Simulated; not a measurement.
# Lattice dynamics of Hf (P6_3/mmc, 2 atoms in the cell)

Task: relax Hf (P6_3/mmc, 2 atoms in the cell), then find its harmonic phonons.

Method: DFT PBEsol, scalar-relativistic, plane waves, PAW.

## Step 1: Set-up

The structure is hexagonal, space group P6_3/mmc (No. 194). Conventional cell: a = 3.197 Å, b = 3.197 Å, c = 5.058 Å, α = 90.00°, β = 90.00°, γ = 120.00°. Nearest to Hf lie 12 Hf at 3.13 to 3.20 Å.

## Step 2: Relaxation

Harmonic phonons are second derivatives at a point where the forces vanish, and they are wanted at zero stress, so atoms and cell are relaxed first.

Contents of input.yaml:

```yaml
crystal:
  lattice:
    - [3.1967, 0.0, 0.0]
    - [-1.59835, 2.7684234083, 0.0]
    - [0.0, 0.0, 5.0578]
  atoms:
    - { symbol: Hf, position: [0.3333333333, 0.6666666667, 0.25] }
    - { symbol: Hf, position: [0.6666666667, 0.3333333333, 0.75] }
kpoints:
  mp_grid: { grid: [18, 18, 10] }
hamiltonian:
  xc: pbesol
scf:
  occupations: { method: gaussian, width: 0.1 }
output:
  forces: true
  stress: true
  eigenvalues: true
relax:
  adjacent_minimum: "off"
  f_tol: 0.005
  max_steps: 80
  cell: { stress_tol: 0.05 }
```

The run is started by

```console
> dft run input.yaml --threads 4 --pin off --max-ram 14336MiB --backend cpu --events-out ev --progress --plain --runs-dir out
```

Numbers of over 12 decimals in the logs are rounded to 6 here.

The log of the run:

```text
Engine: dft, aarch64-unknown-linux-gnu
Pseudopotentials: kind: paw
Pseudopotential: Hf, paw, valence charge 26, recommended cutoff 420 eV (normal), Hf.paw
Functional definition: PBEsol
  exchange = pbesol_x
  correlation = pbesol_c
Crystal: 2 atoms, lattice volume = 44.761 Å³
Basis set: ecut = 420 eV, 881 PW (Γ), exchange–correlation on 48×48×72 points (8 copies of the dense FFT grid, shifted against one another)
Bands: 32, of which v1, the nominal top of the filled ones, is band 26 counted from 1 (25 counted from 0)
Symmetry: 24 space group operations
Space group: P63/mmc (ITA 194), of the structure as read, at distance tolerance 3.6e-5 Å
k-points: 222 of 3240
Non-local potential: Hf, projectors of the file, l = 0: 3, l = 1: 2, l = 2: 2, l = 3: 3
PAW form: soft (Blöchl's): semilocal exchange-correlation on the pseudo side does not see the compensation charge
PAW frozen core: Hf, regenerated for the run's functional, and the local potential with it (the file was generated under x = pbe(κ = 0.804, μ = 0.219515), c = pbe(β = 0.066725))
PAW one-centre angular grid: Hf, 590 points (default); XC on 64 Gauss nodes
Initial density: superposition of atomic densities (neutral atoms: chi_scale 0, normalization atom), corrected by the library's trained network
Initial wavefunctions: pseudopotential atomic-orbital guess
Functional: x = pbesol(κ = 0.804, μ = 0.123457), c = pbesol(β = 0.046)
SCF iter   1: F=—  HF=-31196.035774 eV  |F-HF|=—  |Δ(HF+E_count)|=         —  Δρ=3.00e-3  dr2=1.86e-3  ethr=1.77e-3  ⟨swp⟩=4.4  Hψ=23363  notcnv=0
preconditioner: auto → Kerker (q_TF=auto, 2.797 Å⁻¹)  [metal: Δε(μ)=0.019 eV  Ē_g=17.513 eV  σ=0.100 eV  W_gap=0.10  n_scr=22 (ndim 8)  ℏωp=38.5 eV  f_vac=0.000  D(μ)=1.42/eV (n_scr^D=8)]
SCF iter   2: F=—  HF=-31196.036174 eV  |F-HF|=—  |Δ(HF+E_count)|=   4.00e-4  Δρ=1.77e-3  dr2=6.38e-4  ethr=3.57e-6  ⟨swp⟩=2.2  Hψ=14106  notcnv=0
SCF iter   3: F=—  HF=-31196.036366 eV  |F-HF|=—  |Δ(HF+E_count)|=   1.92e-4  Δρ=6.06e-4  dr2=1.30e-4  ethr=1.23e-6  ⟨swp⟩=2.1  Hψ=10870  notcnv=0
SCF iter   4: F=—  HF=-31196.036318 eV  |F-HF|=—  |Δ(HF+E_count)|=   4.84e-5  Δρ=1.64e-4  dr2=9.10e-6  ethr=2.50e-7  ⟨swp⟩=2.0  Hψ=12452  notcnv=0
SCF iter   5: F=—  HF=-31196.036328 eV  |F-HF|=—  |Δ(HF+E_count)|=   1.01e-5  Δρ=2.98e-5  dr2=3.01e-7  ethr=1.75e-8  ⟨swp⟩=2.0  Hψ=12617  notcnv=0
SCF iter   6: F=-31196.036327 eV  HF=-31196.036328 eV  |F-HF|=5.83e-8  |Δ(HF+E_count)|=   9.13e-8  Δρ=1.54e-5  dr2=8.20e-8  ethr=1.92e-10  ⟨swp⟩=7.8  Hψ=34633  notcnv=0
SCF 1 converged in 6 iterations: F = -31196.036327 eV  dr2 = 8.20e-8
  greatest PAW one-centre occupation: 0.998 electrons in one spin orbital (limit 2), on the Hf atom at site 1 (counted from 0), in its partial waves of l = 0
relax step   1: F+E_penalty+E_count = -31196.03632745 eV  Δ(F+E_penalty+E_count) = +0.000e0 eV  max|allowed force component| = 2.868e-16 eV/Å  Δτ_max = 0.0000 Å  P = -3.771 GPa  Ω = 44.761 Å³  (6 SCF iters, dr2 threshold 1.00e-7 eV, accepted)
Crystal: 2 atoms, lattice volume = 41.083 Å³
Basis set: ecut = 420 eV, 809 PW (Γ), exchange–correlation on 48×48×72 points (8 copies of the dense FFT grid, shifted against one another)
Initial density: handed on by an earlier stage of this run
Initial wavefunctions: those handed on with the density
iter 1 solved again at ethr=1.72e-6 eV; its pass at ethr=3.10e-3 eV (dr2=8.95e-4 eV) is discarded
SCF iter   1: F=—  HF=-31196.016091 eV  |F-HF|=—  |Δ(HF+E_count)|=         —  Δρ=2.40e-3  dr2=1.06e-3  ethr=1.72e-6  ⟨swp⟩=2.1  Hψ=38199  notcnv=0
preconditioner: auto → Kerker (q_TF=auto, 2.838 Å⁻¹)  [metal: Δε(μ)=0.014 eV  Ē_g=17.562 eV  σ=0.100 eV  W_gap=0.08  n_scr=22 (ndim 8)  ℏωp=40.1 eV  f_vac=0.000  D(μ)=1.39/eV (n_scr^D=8)]
SCF iter   2: F=—  HF=-31196.015796 eV  |F-HF|=—  |Δ(HF+E_count)|=   2.95e-4  Δρ=1.07e-3  dr2=2.64e-4  ethr=1.72e-6  ⟨swp⟩=2.0  Hψ=12872  notcnv=0
SCF iter   3: F=—  HF=-31196.015823 eV  |F-HF|=—  |Δ(HF+E_count)|=   2.65e-5  Δρ=6.27e-4  dr2=1.05e-4  ethr=5.08e-7  ⟨swp⟩=2.0  Hψ=11988  notcnv=0
SCF iter   4: F=—  HF=-31196.015856 eV  |F-HF|=—  |Δ(HF+E_count)|=   3.34e-5  Δρ=2.40e-4  dr2=2.07e-5  ethr=2.03e-7  ⟨swp⟩=2.0  Hψ=12871  notcnv=0
SCF iter   5: F=—  HF=-31196.015846 eV  |F-HF|=—  |Δ(HF+E_count)|=   1.01e-5  Δρ=3.96e-5  dr2=8.10e-7  ethr=3.98e-8  ⟨swp⟩=2.0  Hψ=12866  notcnv=0
SCF iter   6: F=-31196.015846 eV  HF=-31196.015846 eV  |F-HF|=6.12e-8  |Δ(HF+E_count)|=   1.03e-7  Δρ=9.88e-6  dr2=6.22e-8  ethr=3.85e-10  ⟨swp⟩=6.0  Hψ=33523  notcnv=0
SCF 2 converged in 6 iterations: F = -31196.015846 eV  dr2 = 6.22e-8
relax step   2: F+E_penalty+E_count = -31196.01584604 eV  Δ(F+E_penalty+E_count) = +2.048e-2 eV  max|allowed force component| = 7.957e-16 eV/Å  Δτ_max = 0.0000 Å  P = +6.282 GPa  Ω = 41.083 Å³  energy of the carried Pulay correction = +1.046e-3 eV  (6 SCF iters, dr2 threshold 2.00e-7 eV, rejected (line search))
Crystal: 2 atoms, lattice volume = 43.306 Å³
Basis set: ecut = 420 eV, 845 PW (Γ), exchange–correlation on 48×48×72 points (8 copies of the dense FFT grid, shifted against one another)
iter 1 solved again at ethr=6.72e-7 eV; its pass at ethr=3.10e-3 eV (dr2=3.49e-4 eV) is discarded
SCF iter   1: F=—  HF=-31196.055465 eV  |F-HF|=—  |Δ(HF+E_count)|=         —  Δρ=1.49e-3  dr2=4.40e-4  ethr=6.72e-7  ⟨swp⟩=2.2  Hψ=38046  notcnv=0
preconditioner: auto → Kerker (q_TF=auto, 2.813 Å⁻¹)  [metal: Δε(μ)=0.034 eV  Ē_g=17.597 eV  σ=0.100 eV  W_gap=0.19  n_scr=22 (ndim 8)  ℏωp=39.1 eV  f_vac=0.000  D(μ)=1.38/eV (n_scr^D=8)]
SCF iter   2: F=—  HF=-31196.055341 eV  |F-HF|=—  |Δ(HF+E_count)|=   1.24e-4  Δρ=6.48e-4  dr2=9.69e-5  ethr=6.72e-7  ⟨swp⟩=2.0  Hψ=12871  notcnv=0
SCF iter   3: F=—  HF=-31196.055360 eV  |F-HF|=—  |Δ(HF+E_count)|=   1.88e-5  Δρ=3.79e-4  dr2=3.84e-5  ethr=1.86e-7  ⟨swp⟩=2.0  Hψ=11988  notcnv=0
SCF iter   4: F=—  HF=-31196.055376 eV  |F-HF|=—  |Δ(HF+E_count)|=   1.61e-5  Δρ=1.45e-4  dr2=8.09e-6  ethr=7.38e-8  ⟨swp⟩=2.0  Hψ=12868  notcnv=0
SCF iter   5: F=—  HF=-31196.055369 eV  |F-HF|=—  |Δ(HF+E_count)|=   6.81e-6  Δρ=2.48e-5  dr2=3.46e-7  ethr=1.56e-8  ⟨swp⟩=2.0  Hψ=12865  notcnv=0
SCF iter   6: F=—  HF=-31196.055371 eV  |F-HF|=—  |Δ(HF+E_count)|=   2.31e-6  Δρ=5.82e-6  dr2=2.35e-8  ethr=6.66e-10  ⟨swp⟩=2.0  Hψ=12877  notcnv=0
SCF iter   7: F=—  HF=-31196.055371 eV  |F-HF|=—  |Δ(HF+E_count)|=   1.26e-8  Δρ=1.38e-6  dr2=7.71e-10  ethr=4.52e-11  ⟨swp⟩=2.0  Hψ=11105  notcnv=0
SCF iter   8: F=-31196.055371 eV  HF=-31196.055371 eV  |F-HF|=7.28e-12  |Δ(HF+E_count)|=  6.55e-11  Δρ=2.26e-7  dr2=1.52e-11  ethr=1.00e-12  ⟨swp⟩=6.0  Hψ=39085  notcnv=0
SCF 3 converged in 8 iterations: F = -31196.055371 eV  dr2 = 1.52e-11
relax step   3: F+E_penalty+E_count = -31196.05537134 eV  Δ(F+E_penalty+E_count) = -1.904e-2 eV  max|allowed force component| = 1.573e-16 eV/Å  Δτ_max = 0.0000 Å  P = -0.247 GPa  Ω = 43.306 Å³  energy of the carried Pulay correction = +4.033e-4 eV  (8 SCF iters, accepted)
[...]
relax step   4: F+E_penalty+E_count = -31196.05547207 eV  Δ(F+E_penalty+E_count) = -1.007e-4 eV  max|allowed force component| = 6.291e-16 eV/Å  Δτ_max = 0.0000 Å  P = +0.011 GPa  Ω = 43.207 Å³  energy of the carried Pulay correction = +4.311e-4 eV  (3 SCF iters, dr2 threshold 1.57e-7 eV, accepted)
Initial wavefunctions: pseudopotential atomic-orbital guess (no wavefunctions were taken with the density)
iter 1 solved again at ethr=4.47e-9 eV; its pass at ethr=3.10e-3 eV (dr2=2.32e-6 eV) is discarded
SCF iter   1: F=—  HF=-31196.055039 eV  |F-HF|=—  |Δ(HF+E_count)|=         —  Δρ=4.99e-5  dr2=2.05e-7  ethr=4.47e-9  ⟨swp⟩=3.9  Hψ=47853  notcnv=0
preconditioner: auto → Kerker (q_TF=auto, 2.814 Å⁻¹)  [metal: Δε(μ)=0.032 eV  Ē_g=17.565 eV  σ=0.100 eV  W_gap=0.18  n_scr=22 (ndim 8)  ℏωp=39.1 eV  f_vac=0.000  D(μ)=1.37/eV (n_scr^D=8)]
SCF iter   2: F=—  HF=-31196.055042 eV  |F-HF|=—  |Δ(HF+E_count)|=   2.99e-6  Δρ=3.42e-5  dr2=1.88e-7  ethr=3.95e-10  ⟨swp⟩=3.1  Hψ=15247  notcnv=0
SCF iter   3: F=—  HF=-31196.055042 eV  |F-HF|=—  |Δ(HF+E_count)|=   3.74e-8  Δρ=2.12e-5  dr2=6.09e-8  ethr=3.61e-10  ⟨swp⟩=2.1  Hψ=11741  notcnv=0
SCF iter   4: F=—  HF=-31196.055042 eV  |F-HF|=—  |Δ(HF+E_count)|=   1.62e-8  Δρ=1.89e-6  dr2=1.84e-9  ethr=1.17e-10  ⟨swp⟩=2.0  Hψ=12804  notcnv=0
SCF iter   5: F=—  HF=-31196.055042 eV  |F-HF|=—  |Δ(HF+E_count)|=  9.46e-11  Δρ=7.96e-7  dr2=1.97e-10  ethr=3.53e-12  ⟨swp⟩=2.0  Hψ=12862  notcnv=0
SCF iter   6: F=—  HF=-31196.055042 eV  |F-HF|=—  |Δ(HF+E_count)|=  4.37e-11  Δρ=1.94e-7  dr2=1.90e-11  ethr=1.00e-12  ⟨swp⟩=5.2  Hψ=40531  notcnv=0
SCF iter   7: F=-31196.055042 eV  HF=-31196.055042 eV  |F-HF|=3.64e-12  |Δ(HF+E_count)|=  1.09e-11  Δρ=6.38e-8  dr2=1.52e-12  ethr=1.00e-12  ⟨swp⟩=5.8  Hψ=34181  notcnv=0
SCF 5 converged in 7 iterations: F = -31196.055042 eV  dr2 = 1.52e-12
relax step   5: F+E_penalty+E_count = -31196.05504155 eV  Δ(F+E_penalty+E_count) = +4.305e-4 eV  max|allowed force component| = 6.569e-16 eV/Å  Δτ_max = 0.0000 Å  P = +0.010 GPa  Ω = 43.207 Å³  stress off target by 1.47e-2 GPa  SCF on the basis re-selected at this cell (its energy is not comparable with the rows above)  (7 SCF iters)
basis re-selected at this cell: Δ(F+E_penalty+E_count) = +4.305e-4 eV, ΔP = -0.002 GPa vs the last step (what re-selecting the basis moved, of the pressure what is left beyond the Pulay correction that the steps carried, after the strain that the cell walked since its last selection, with what the two solves' SCF thresholds leave and, on support functions, any second-order correction that the steps lacked; it is no m [...]
SCF converged after 7 iterations
Free energy (F): -31196.055042 eV
Harris-Foulkes:  -31196.055042 eV  (|F-HF|=3.64e-12)
Internal energy: -31196.048175 eV  (E = F + TS)
E sigma→0 (E₀):  -31196.051608 eV
Entropy (-TS):   -0.006867 eV (-3.433 meV/atom)
Fermi energy:    20.530236 eV
--- Per-component energies (eV) ---
  E_band       = 109.028111
  E_kinetic    = 851.359785
  E_local      = -9967.900079  (includes V_loc(G=0)·N_el)
  E_nonlocal   = -2477.137305
  E_hartree    = 4699.687658
  E_xc         = -596.344772
  E_vxc        = -533.009652  (∫ρ·V_xc dr)
  E_paw        = -13615.301251  (= ΣΔE_a)
  E_vpaw       = 2836.340013  (= ΣTr[D̂ρ^β])
  E_aug_tail   = -0.000003  (compensation charges beyond the density's cutoff)
  E_ewald      = -10092.914392
  E_core_change = 2.502183  (= ΣΔE_core)
  E_smearing   = -0.006867  (= −TS)
  E_closure    = -0.000000  (closes the sum)
  Σ components = -31196.055042   (vs F -31196.055042, Δ=0.00e0)
--- Forces (eV/Å), atoms counted from 1 ---
  atom   1  Hf     0.00000000     0.00000000     0.00000000
  atom   2  Hf     0.00000000    -0.00000000    -0.00000000
  max |Σ_I F_I| component: 5.55e-17 eV/Å
--- Stress (GPa, compression-positive) ---
        0.007078       0.000000      -0.000000
        0.000000       0.007078       0.000000
       -0.000000       0.000000       0.014715
  P = ⅓ Tr σ = 0.0096 GPa (0.096 kbar)
--- Band table (eV; the first three rows and the last of 222) ---
  k-point 0: bands = [... 22 lower, 13.0167, 16.6856, 21.3057, 21.6796, 21.6796, 21.9684, 22.5384, 22.5384, ... 2 higher]
  k-point 1: bands = [... 22 lower, 13.1131, 16.6450, 21.1559, 21.6204, 21.6204, 21.8844, 22.4565, 22.4565, ... 2 higher]
  k-point 2: bands = [... 22 lower, 13.3954, 16.4959, 20.8272, 21.5121, 21.5121, 21.6504, 22.2485, 22.2485, ... 2 higher]
  k-point 221: bands = [... 22 lower, 18.6784, 18.6784, 19.0070, 19.0070, 20.3666, 20.3666, 23.0819, 23.0819, ... 2 higher]
--- Relaxed structure (4 steps of the walk, 3 accepted, 1 SCFs on fresh bases) ---
  F+E_penalty+E_count = -31196.05504155 eV   max|allowed force component| = 6.569e-16 eV/Å   (the final SCF, on the basis selected at the relaxed cell)
  cell:  # Å, volume = 43.2070 Å³
    - [3.158767, 0.0, 0.0]
    - [-1.579384, 2.735573, -1.1911557106612929e-18]
    - [0.0, -2.1761943405566225e-18, 5.000209]
  atoms:
    - { symbol: Hf, position: [0.333333, 0.666667, 0.25] }
    - { symbol: Hf, position: [0.666667, 0.333333, 0.75] }
```

Run time: 20 s. Hardware: 4 threads of Arm Neoverse V1, shared host; peak memory 0.55 GiB.

Step by step:

```
step  energy less that of the first step (eV)  largest force component (eV/Å)  pressure (GPa)  volume (Å³)
   1                                   0.0000                          0.0000           -3.77        44.76
   2                                   0.0205                          0.0000            6.28        41.08
   3                                  -0.0190                          0.0000           -0.25        43.31
   4                                  -0.0191                          0.0000            0.01        43.21
  5*                                  -0.0187                          0.0000            0.01        43.21
```

Relaxation steps marked * repeat the geometry before them on a plane-wave basis chosen anew for their cell, so energy and pressure can jump there. Relaxation step 2 was tried and not accepted.

The run keeps the 24 symmetry operations that it works with, so distortions that break them were not tested.

```
conventional cell, symmetrised  before  after  change
                         a (Å)   3.197  3.159  -1.2 %
                         b (Å)   3.197  3.159  -1.2 %
                         c (Å)   5.058  5.000  -1.1 %
              volume (Å³/atom)   22.38  21.60  -3.5 %
```

The relaxed structure:

```xyz
2
Lattice="3.1588 0.0000 0.0000 -1.5794 2.7356 0.0000 0.0000 0.0000 5.0002" Properties=species:S:1:pos:R:3 pbc="T T T"
Hf    0.0000    1.8237    1.2501
Hf    1.5794    0.9119    3.7502
```

Numbers from this step:

* pressure: 0.009623 GPa
* volume per atom: 21.60 Å³
* gap on the k-mesh: 0 eV

In this step the volume went from 22.38 to 21.60 Å³/atom.

(Part 1 of 2 ends here.)

[Logs are printed without paths, hosts, clocks, repeated set-up lines and the standing remarks that a program may print on its own settings, such as how far it seeks lower states.]

[Hosts, paths, dates, database ids (printed as entryN), source tags and the programs' standing remarks are cut or masked in the printed files.]
